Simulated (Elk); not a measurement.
## Which kernel shows the exciton? All-electron spectra of PbS (Galena)

Can a cheap TDDFT kernel stand in for the Bethe-Salpeter equation in PbS (Galena)?

Main program and level: Elk 11.2.3 (patched build); PBE with a scissors shift, linear response and BSE, all-electron APW+lo.

The database entry behind the starting cell differs from later determinations by our own check (about 0.1 % short), so it need not match the best structure at ambient conditions.

**1. The starting structure**

It takes space group Fm-3m (No. 225, cubic). The conventional cell has a = 5.931 Å, b = 5.931 Å, c = 5.931 Å, α = 90.00°, β = 90.00°, γ = 90.00°. Nearest to Pb lie 6 S at 2.97 Å. Nearest to S lie 6 Pb at 2.97 Å. Farther neighbours and most contacts between anions are not listed.

The cell and positions come from the Crystallography Open Database and are kept as given unless a step says otherwise. Spin-orbit coupling is left out unless a step names it.

**2. Ground state**

elk.in

```
tasks
  0

xctype
  20

rgkmax
  8.5

gmaxvr
  18.0

lmaxapw
  10

lmaxo
  8

nxlo
  2

lorbcnd
  .true.

autolinengy
  .true.

tshift
  .false.

ngridk
  6 6 6

swidth
  0.0005

maxscl
  80

sppath
  './'

avec
  0.0000000000 5.6044552541 5.6044552541
  5.6044552541 -0.0000000000 5.6044552541
  5.6044552541 5.6044552541 0.0000000000

atoms
  2
  'Pb.in'
  1
  0.0000000000 0.0000000000 0.0000000000
  'S.in'
  1
  0.5000000000 0.5000000000 0.5000000000
```

On the command line:

```console
OMP_NUM_THREADS=8 elk > log
```

Numbers of over 12 decimals in the logs are rounded to 6 here.

What it wrote:

```text
┌─────────────────────────┐
│ Elk code version 11.2.3 │
└─────────────────────────┘

All units are atomic (Hartree, Bohr, etc.)

┌─────────────────────────────────────────────────┐
│ Ground-state run starting from atomic densities │
└─────────────────────────────────────────────────┘

Lattice vectors :
   0.000000000       5.604455254       5.604455254
   5.604455254      -0.000000000       5.604455254
   5.604455254       5.604455254       0.000000000

Reciprocal lattice vectors :
 -0.5605527230      0.5605527230      0.5605527230
  0.5605527230     -0.5605527230      0.5605527230
  0.5605527230      0.5605527230     -0.5605527230

Unit cell volume      :    352.0709677
Brillouin zone volume :   0.7045460608

Muffin-tin inner radius fraction :   0.1000000000E-01

Nuclei treated as point charges

Species : 1 (Pb)
 parameters loaded from : Pb.in
 name : lead
 nuclear charge    :   -82.00000000
 electronic charge :    82.00000000
 atomic mass :    377702.4943
 muffin-tin radius :    2.800000000
 number of radial points in muffin-tin :   1393
 inner part over the whole radius :   0.9993555083E-02
 number on inner part of muffin-tin    :   1001
 approximate nuclear radius :   0.1047603524E-03
 number of mesh points to nuclear radius :    525
 atomic positions (lattice), magnetic fields (Cartesian) :
  1 :   0.00000000  0.00000000  0.00000000    0.00000000  0.00000000  0.00000000

Species : 2 (S)
 parameters loaded from : S.in
 name : sulphur
 nuclear charge    :   -16.00000000
 electronic charge :    16.00000000
 atomic mass :    58450.91931
 muffin-tin radius :    2.200000000
 number of radial points in muffin-tin :    793
 inner part over the whole radius :   0.9890556315E-02
 number on inner part of muffin-tin    :    554
 approximate nuclear radius :   0.6195814986E-04
 number of mesh points to nuclear radius :    251
 atomic positions (lattice), magnetic fields (Cartesian) :
  1 :   0.50000000  0.50000000  0.50000000    0.00000000  0.00000000  0.00000000

Total number of atoms per unit cell :    2
Total muffin-tin volume :    136.5545607
 ratio of muffin-tin to unit cell volume :   0.3878608951

Spin treatment :
 spin-unpolarised

Number of Bravais lattice symmetries :   48
Number of crystal symmetries         :   48
Crystal has inversion symmetry
Real symmetric eigensolver will be used

k-point grid :      6     6     6
k-point offset :    0.000000000       0.000000000       0.000000000
k-point set is reduced with full crystal symmetry group
Total number of k-points :       16

Muffin-tin radius times maximum |G+k| :    8.500000000
 using average radius
Maximum |G+k| for APW functions       :    3.400000000
Maximum (1/2)|G+k|²                   :    5.780000000
Maximum |G| for potential and density :    18.00000000
Constant for pseudocharge density :   13
 order of it for each species :   20  20
[...]
sum of occupied eigenvalues :     -13180.381661425
 electron kinetic            :      24771.394902530
 core electron kinetic       :      24629.221902186
 Coulomb                     :     -45683.799028722
 Coulomb potential           :     -37401.455051665
 nuclear-nuclear             :     -1555.0929923857
 electron-nuclear            :     -50878.183337549
 Hartree                     :      6749.4773012125
 Madelung                    :     -26983.071502889
 xc potential                :     -550.32151228954
 exchange                    :     -410.36967175805
 correlation                 :     -5.673835
 electron entropic           :    -0.10361653642797E-11
 total energy                :     -21328.447632741

Difference between fixed linearisation and Fermi energies (dlefe) :  -0.1538593388

Density of states at Fermi energy :   0.1999319859E-06
 (states/Hartree/unit cell)

Estimated indirect band gap :   0.2771971875E-01
 from k-point 4 to k-point 4
Estimated direct band gap   :   0.2771971875E-01
 at k-point 4

Charges :
 core                        :    78.00000000
 valence                     :    20.00000000
 interstitial                :    3.238243628
 muffin-tins (core leakage)
  species : 1 (Pb)
   atom 1                    :    79.97320149     (  0.1221440225E-02)
  species : 2 (S)
   atom 1                    :    14.78855488     (  0.6813584572E-04)
 total in muffin-tins        :    94.76175637
 total calculated charge     :    97.99863076
 total charge                :    98.00000000
 error                       :   0.1369244470E-02

[... loops left out ...]

┌──────────────────┐
│ Loop number : 16 │
└──────────────────┘

Energies :
 Fermi                       :     0.207566
 sum of occupied eigenvalues :     -13169.184844692
 electron kinetic            :      24771.219143770
 core electron kinetic       :      24628.013090925
 Coulomb                     :     -45683.136252222
 Coulomb potential           :     -37396.353440260
 nuclear-nuclear             :     -1555.0929923857
 electron-nuclear            :     -50881.455979908
 Hartree                     :      6753.4127200718
 Madelung                    :     -26984.959532092
 xc potential                :     -544.05054820173
 exchange                    :     -410.30685970122
 correlation                 :     -5.677962
 electron entropic           :    -0.95025063292112E-09
 total energy                :     -21327.901930428

Difference between fixed linearisation and Fermi energies (dlefe) :  -0.1538203192

Density of states at Fermi energy :   0.2671911170E-03
 (states/Hartree/unit cell)

Estimated indirect band gap :   0.1322575581E-01
 from k-point 4 to k-point 4
Estimated direct band gap   :   0.1322575581E-01
 at k-point 4

Charges :
 core                        :    78.00000000
 valence                     :    20.00000000
 interstitial                :    3.333923805
 muffin-tins (core leakage)
  species : 1 (Pb)
   atom 1                    :    80.19193966     (  0.1172826735E-02)
  species : 2 (S)
   atom 1                    :    14.47413654     (  0.6966447075E-04)
 total in muffin-tins        :    94.66607620
 total calculated charge     :    97.99869731
 total charge                :    98.00000000
 error                       :   0.1302687432E-02

┌──────────────────────────────┐
│ Self-consistent loop stopped │
└──────────────────────────────┘

Warning : core states of species 1 leak from the muffin-tin :   0.1172826735E-02

Wrote STATE.OUT
```

The job ended after 8.3 s (8 threads of Arm Neoverse V2, shared host; peak memory 0.22 GiB).

Gap 0.36 eV, least direct gap 0.36 eV on this mesh.

**3. TB09 potential**

The TB09 potential is fitted to give wider gaps than a GGA at the cost of a density functional; the difference of the two least direct gaps sets the scissors shift.

elk.in: that of step 2 with these lines changed.

```diff
@@ -4,3 +4,3 @@
 xctype
-  20
+  100 208 12
 
@@ -18,9 +18,3 @@
 
-nxlo
-  2
-
 lorbcnd
-  .true.
-
-autolinengy
   .true.
@@ -37,3 +31,12 @@
 maxscl
-  80
+  35
+
+mixtype
+  3
+
+epspot
+  1.e-5
+
+epsengy
+  1.0
```

On the command line:

```console
OMP_NUM_THREADS=8 elk > log
```

What it wrote:

```text
┌─────────────────────────┐
│ Elk code version 11.2.3 │
└─────────────────────────┘

All units are atomic (Hartree, Bohr, etc.)

┌─────────────────────────────────────────────────┐
│ Ground-state run starting from atomic densities │
└─────────────────────────────────────────────────┘

Lattice vectors :
   0.000000000       5.604455254       5.604455254
   5.604455254      -0.000000000       5.604455254
   5.604455254       5.604455254       0.000000000

Reciprocal lattice vectors :
 -0.5605527230      0.5605527230      0.5605527230
[...]
muffin-tins (core leakage)
  species : 1 (Pb)
   atom 1                    :    80.13160000     (  0.1110229582E-02)
  species : 2 (S)
   atom 1                    :    14.57087321     (  0.6371740208E-04)
 total in muffin-tins        :    94.70247321
 total calculated charge     :    97.99874896
 total charge                :    98.00000000
 error                       :   0.1251043330E-02

Tran-Blaha '09 constant c :    1.250420632

┌──────────────────────────────┐
│ Self-consistent loop stopped │
└──────────────────────────────┘

Warning : core states of species 1 leak from the muffin-tin :   0.1110229582E-02

Wrote STATE.OUT
[key lines of the parts left out:]
total energy                :     -20911.539536289
```

Run time: 41 s. Hardware: 8 threads; peak memory 0.28 GiB.

Gap 1.01 eV, least direct gap 1.01 eV on this mesh. The potential's own target was not met, but the gap had settled. The shift taken is 0.652 eV.

**4. Shifted mesh for spectra**

Spectra converge faster on a mesh shifted off the symmetry points, so the states are solved again there.

elk.in: that of step 3 with these lines changed.

```diff
@@ -4,3 +4,3 @@
 xctype
-  100 208 12
+  20
 
@@ -18,3 +18,9 @@
 
+nxlo
+  2
+
 lorbcnd
+  .true.
+
+autolinengy
   .true.
@@ -24,4 +30,7 @@
 
+spinorb
+  .true.
+
 ngridk
-  6 6 6
+  4 4 4
 
@@ -31,12 +40,9 @@
 maxscl
-  35
+  80
 
-mixtype
-  3
+vkloff
+  0.05 0.15 0.25
 
-epspot
-  1.e-5
-
-epsengy
-  1.0
+nempty
+  10
```

On the command line:

```console
OMP_NUM_THREADS=8 elk > log
```

What it wrote:

```text
┌─────────────────────────┐
│ Elk code version 11.2.3 │
└─────────────────────────┘

All units are atomic (Hartree, Bohr, etc.)

┌─────────────────────────────────────────────────┐
│ Ground-state run starting from atomic densities │
└─────────────────────────────────────────────────┘

Lattice vectors :
   0.000000000       5.604455254       5.604455254
   5.604455254      -0.000000000       5.604455254
   5.604455254       5.604455254       0.000000000

Reciprocal lattice vectors :
 -0.5605527230      0.5605527230      0.5605527230
[...]
muffin-tins
  species : 1 (Pb)
   atom 1                    :   0.2595655709E-24  0.2173354314E-23  0.2367162207E-23
  species : 2 (S)
   atom 1                    :  -0.3915062365E-25 -0.4276870675E-26 -0.4325703167E-25
 total in muffin-tins        :   0.2204149473E-24  0.2169077443E-23  0.2323905176E-23
 total moment                :   0.5419768395E-24  0.1833476167E-23  0.4715481851E-23

┌──────────────────────────────┐
│ Self-consistent loop stopped │
└──────────────────────────────┘

Warning : core states of species 1 leak from the muffin-tin :   0.1172912610E-02

Wrote STATE.OUT
[key lines of the parts left out:]
total energy                :     -21327.909269615
```

It took 56 s on 8 threads; peak memory 0.48 GiB.

Gap 0.55 eV, least direct gap 0.55 eV on this mesh.

**5. Independent particles**

The simplest spectrum: a sum over transitions, no local fields.

elk.in: that of step 4 with these lines changed.

```diff
@@ -1,3 +1,4 @@
 tasks
-  0
+  120
+  121
 
@@ -36,8 +37,2 @@
 
-swidth
-  0.0005
-
-maxscl
-  80
-
 vkloff
@@ -47,2 +42,20 @@
   10
+
+swidth
+  0.00551
+
+scissor
+  0.02395
+
+gmaxrf
+  2.5
+
+wplot
+  200 100 0
+  0.0 0.3679
+
+optcomp
+  1 1
+  2 2
+  3 3
```

On the command line:

```console
OMP_NUM_THREADS=8 elk > log
```

What it wrote:

```text
┌─────────────────────────────────┐
│ Elk code version 11.2.3 started │
└─────────────────────────────────┘

Info(readinput): the functional depends on the density's gradient
 muffin-tin radial points multiplied by    2.00000
 (not where nrmtscf is given)

┌────────────────────┐
│ Current task : 120 │
└────────────────────┘

Warning(chksvso): spin-orbit splittings by the second variation are low [figures from our tests cut]: local-orbitals by j (lorbdm 7 and 8, zora) mend levels alone

Warning(init1): few empty states an atom for a second variation :    10.00000000
[...]
Warning(chksvso): spin-orbit splittings by the second variation are low [figures from our tests cut]: local-orbitals by j (lorbdm 7 and 8, zora) mend levels alone

Warning(init1): few empty states an atom for a second variation :    10.00000000
 they are its basis, with spin, DFT+U, afieldc (12 by default), in Hartree-Fock and RDMFT; 30 and more for pressures
Info(dielectric): 1 of 64 k-points
Info(dielectric): 7 of 64 k-points
[... further progress lines ...]

Info(dielectric):
 dielectric tensor written to EPSILON_ij.OUT
 optical conductivity written to SIGMA_ij.OUT
 for components
  i = 1, j = 1
  i = 2, j = 2
  i = 3, j = 3

┌──────────────────┐
│ Elk code stopped │
└──────────────────┘
```

The job ended after 4.6 s (8 threads; peak memory 0.31 GiB).

ε(0) = 25.30, tallest peak 45.3 at 1.25 eV.

**6. RPA with local fields**

Local fields come in through the Hartree kernel.

elk.in: that of step 5 with these lines changed.

```diff
@@ -1,4 +1,3 @@
 tasks
-  120
-  121
+  320
 
@@ -50,3 +49,3 @@
 gmaxrf
-  2.5
+  1.5
 
@@ -60,2 +59,5 @@
   3 3
+
+fxctype
+  1
```

On the command line:

```console
OMP_NUM_THREADS=8 elk > log
```

What it wrote:

```text
┌─────────────────────────────────┐
│ Elk code version 11.2.3 started │
└─────────────────────────────────┘

Info(readinput): the functional depends on the density's gradient
 muffin-tin radial points multiplied by    2.00000
 (not where nrmtscf is given)

┌────────────────────┐
│ Current task : 320 │
└────────────────────┘

Warning(chksvso): spin-orbit splittings by the second variation are low [figures from our tests cut]: local-orbitals by j (lorbdm 7 and 8, zora) mend levels alone

Warning(init1): few empty states an atom for a second variation :    10.00000000
[...]
Info(tddftlr): 1 of 64 k-points
Info(tddftlr): 7 of 64 k-points
[... further progress lines ...]

Info(tddftlr):
 Dielectric tensor written to EPSILON_TDDFT_ij.OUT
 Inverse written to EPSINV_TDDFT_ij.OUT
 Macroscopic part written to EPSM_TDDFT_ij.OUT
 for components
  i = 1, j = 1
  i = 2, j = 2
  i = 3, j = 3

 Faraday angle parameters Δδ and Δβ written to FARADAY.OUT
 MOKE Kerr angle written to KERR_TDDFT.OUT
 Magnetic linear dichroism (MLD) spectrum written to MLD.OUT

 Note that the q-vector is zero and therefore the head of the
 tensor is a 3 × 3 matrix and the wings are 3 × ngrf matrices

┌──────────────────┐
│ Elk code stopped │
└──────────────────┘
```

It took 7.5 s on 8 threads; peak memory 0.38 GiB.

ε(0) = 24.43, tallest peak 45.1 at 1.25 eV.

**7. Bootstrap kernel**

The bootstrap kernel is long-ranged and tied to the screening, and can bind an exciton.

elk.in: that of step 6 with these lines changed.

```diff
@@ -61,3 +61,3 @@
 fxctype
-  1
+  210
```

On the command line:

```console
OMP_NUM_THREADS=8 elk > log
```

What it wrote:

```text
┌─────────────────────────────────┐
│ Elk code version 11.2.3 started │
└─────────────────────────────────┘

Info(readinput): the functional depends on the density's gradient
 muffin-tin radial points multiplied by    2.00000
 (not where nrmtscf is given)

┌────────────────────┐
│ Current task : 320 │
└────────────────────┘

Warning(chksvso): spin-orbit splittings by the second variation are low [figures from our tests cut]: local-orbitals by j (lorbdm 7 and 8, zora) mend levels alone

Warning(init1): few empty states an atom for a second variation :    10.00000000
[...]
Info(tddftlr): 1 of 64 k-points
Info(tddftlr): 8 of 64 k-points
[... further progress lines ...]

Info(tddftlr):
 Dielectric tensor written to EPSILON_TDDFT_ij.OUT
 Inverse written to EPSINV_TDDFT_ij.OUT
 Macroscopic part written to EPSM_TDDFT_ij.OUT
 for components
  i = 1, j = 1
  i = 2, j = 2
  i = 3, j = 3

 Faraday angle parameters Δδ and Δβ written to FARADAY.OUT
 MOKE Kerr angle written to KERR_TDDFT.OUT
 Magnetic linear dichroism (MLD) spectrum written to MLD.OUT

 Note that the q-vector is zero and therefore the head of the
 tensor is a 3 × 3 matrix and the wings are 3 × ngrf matrices

┌──────────────────┐
│ Elk code stopped │
└──────────────────┘
```

The job ended after 7.5 s (8 threads; peak memory 0.38 GiB).

ε(0) = 25.33, tallest peak 47.1 at 1.25 eV.

**8. Adiabatic LDA kernel**

A local kernel lacks the 1/q² term that binds excitons in a solid.

elk.in: that of step 7 with these lines changed.

```diff
@@ -61,3 +61,3 @@
 fxctype
-  210
+  3
```

On the command line:

```console
OMP_NUM_THREADS=8 elk > log
```

What it wrote:

```text
┌─────────────────────────────────┐
│ Elk code version 11.2.3 started │
└─────────────────────────────────┘

Info(readinput): the functional depends on the density's gradient
 muffin-tin radial points multiplied by    2.00000
 (not where nrmtscf is given)

┌────────────────────┐
│ Current task : 320 │
└────────────────────┘

Warning(chksvso): spin-orbit splittings by the second variation are low [figures from our tests cut]: local-orbitals by j (lorbdm 7 and 8, zora) mend levels alone

Warning(init1): few empty states an atom for a second variation :    10.00000000
[...]
Info(tddftlr): 1 of 64 k-points
Info(tddftlr): 4 of 64 k-points
[... further progress lines ...]

Info(tddftlr):
 Dielectric tensor written to EPSILON_TDDFT_ij.OUT
 Inverse written to EPSINV_TDDFT_ij.OUT
 Macroscopic part written to EPSM_TDDFT_ij.OUT
 for components
  i = 1, j = 1
  i = 2, j = 2
  i = 3, j = 3

 Faraday angle parameters Δδ and Δβ written to FARADAY.OUT
 MOKE Kerr angle written to KERR_TDDFT.OUT
 Magnetic linear dichroism (MLD) spectrum written to MLD.OUT

 Note that the q-vector is zero and therefore the head of the
 tensor is a 3 × 3 matrix and the wings are 3 × ngrf matrices

┌──────────────────┐
│ Elk code stopped │
└──────────────────┘
```

Elapsed: 9.4 s, on 8 threads; peak memory 0.38 GiB; 52 s of CPU time.

ε(0) = 24.76, tallest peak 45.2 at 1.25 eV.

**9. Inverse dielectric matrix**

The static inverse dielectric matrix screens the electron-hole attraction in the next steps.

elk.in: that of step 8 with these lines changed.

```diff
@@ -1,3 +1,3 @@
 tasks
-  320
+  180
 
@@ -49,3 +49,3 @@
 gmaxrf
-  1.5
+  2.5
 
@@ -59,5 +59,2 @@
   3 3
-
-fxctype
-  3
```

On the command line:

```console
OMP_NUM_THREADS=8 elk > log
```

What it wrote:

```text
┌─────────────────────────────────┐
│ Elk code version 11.2.3 started │
└─────────────────────────────────┘

Info(readinput): the functional depends on the density's gradient
 muffin-tin radial points multiplied by    2.00000
 (not where nrmtscf is given)

┌────────────────────┐
│ Current task : 180 │
└────────────────────┘

Warning(chksvso): spin-orbit splittings by the second variation are low [figures from our tests cut]: local-orbitals by j (lorbdm 7 and 8, zora) mend levels alone

Warning(init1): few empty states an atom for a second variation :    10.00000000
 they are its basis, with spin, DFT+U, afieldc (12 by default), in Hartree-Fock and RDMFT; 30 and more for pressures

Info(epsinv): 1 of 8 q-points
Info(epsinv): 2 of 8 q-points
[... further progress lines ...]

Info(writeepsinv):
 inverse RPA dielectric function, ϵ⁻¹(G,G',q,w), written to EPSINV.OUT

┌──────────────────┐
│ Elk code stopped │
└──────────────────┘
```

Elapsed: 1.9 min, on 8 threads; peak memory 0.38 GiB; 14 min of CPU time.

(Part 1 of 2 ends here.)

[Paths, hosts, dates, memory and timing lines, banners, echoed tables and standing remarks are left out of the program output.]

[Logs are printed without paths, hosts, clocks, repeated set-up lines and the standing remarks that a program may print on its own settings, such as how far it seeks lower states.]

[Runs of the session that timed out or met a known fault of the program may be left out.]

[Hosts, paths, dates, database ids (printed as entryN), source tags and the programs' standing remarks are cut or masked in the printed files.]
